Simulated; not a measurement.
Computed results, one entry a study.

### Glassy Na2Si4O9 (210 atoms): cost and accuracy of settings

The cell holds 210 atoms: 28 Na, 126 O and 56 Si. Its edges and angles: a = 14.347 Å, b = 14.347 Å, c = 14.347 Å, α = 90.0°, β = 90.0°, γ = 90.0°. 210 atoms (28 Na, 126 O, 56 Si) placed at random at 2.38 g/cm^3, melted at 4500 K for 20 ps at fixed volume with the Morse and Coulomb pair potential with partial charges (Pedone, Malavasi, Menziani, Cormack and Segre, J. Phys. Chem. B 110, 11780 (2006)). Quenched from 4500 K to 300 K at 20 K/ps and fixed volume, held 5 ps. The density is a measured one.

```yaml
method: Kohn-Sham DFT, PBE, PAW (set soft_2), plane waves (and 4 further levels or steps)
program: unnamed code
settings_of_one_run: cutoff 420 eV, 1×1×1 k-mesh, fixed occupations, threads 16, repeats 1×1×1, PAW set soft 2
cost: 7 runs, 15 min in all on 16 threads of Arm Neoverse V2, shared host (the runs of this entry)
notes: One k-point samples the zone, so gaps and level spacings can miss the band edges. The program’s warnings: xc potential rough in thin density. At 210 atoms the run with support functions high takes roughly 13 times the time of plane waves (whose run also made extra analyses, so the like-for-like ratio is larger), in 21 SCF cycles against 10. Filled and empty levels are parted by 2.23 eV (at Γ alone); a semilocal functional tends to put such gaps too low. In a disordered cell it changes from sample to sample, and tail or defect levels can set it. The pressure of 4.3 GPa is that of one thermal frame, in which the classical model’s bond lengths enter as well as the volume, without the kinetic term.
free_energy_per_atom: -709.1813 eV/atom
pressure: 4.266 GPa
r_m_s_force_component: 1.196 eV/Å
spacing_of_highest_filled_and_lowest_empty_level: 2.233 eV
wall_time_of_the_7_dft_runs: 15 min
```

Tightening the reference moves its forces by 0.038 % with a cutoff of 500 eV, within the tolerance. No finished run tests a denser k-mesh on its own, so convergence there is open. Of the other numerical variants, support functions high (0.037 %) stays within 1 % of the reference; cutoff 200 eV (24 %) lies over 1 %. Among the changes of functional, dispersion, potentials or spin set against this reference, functional r2SCAN (500 eV) moves the forces most, by 133 meV/Å r.m.s. (11 %).

[Logs are printed without paths, hosts, clocks, repeated set-up lines and the standing remarks that a program may print on its own settings, such as how far it seeks lower states.]

[Hosts, paths, dates, database ids (printed as entryN), source tags and the programs' standing remarks are cut or masked in the printed files.]
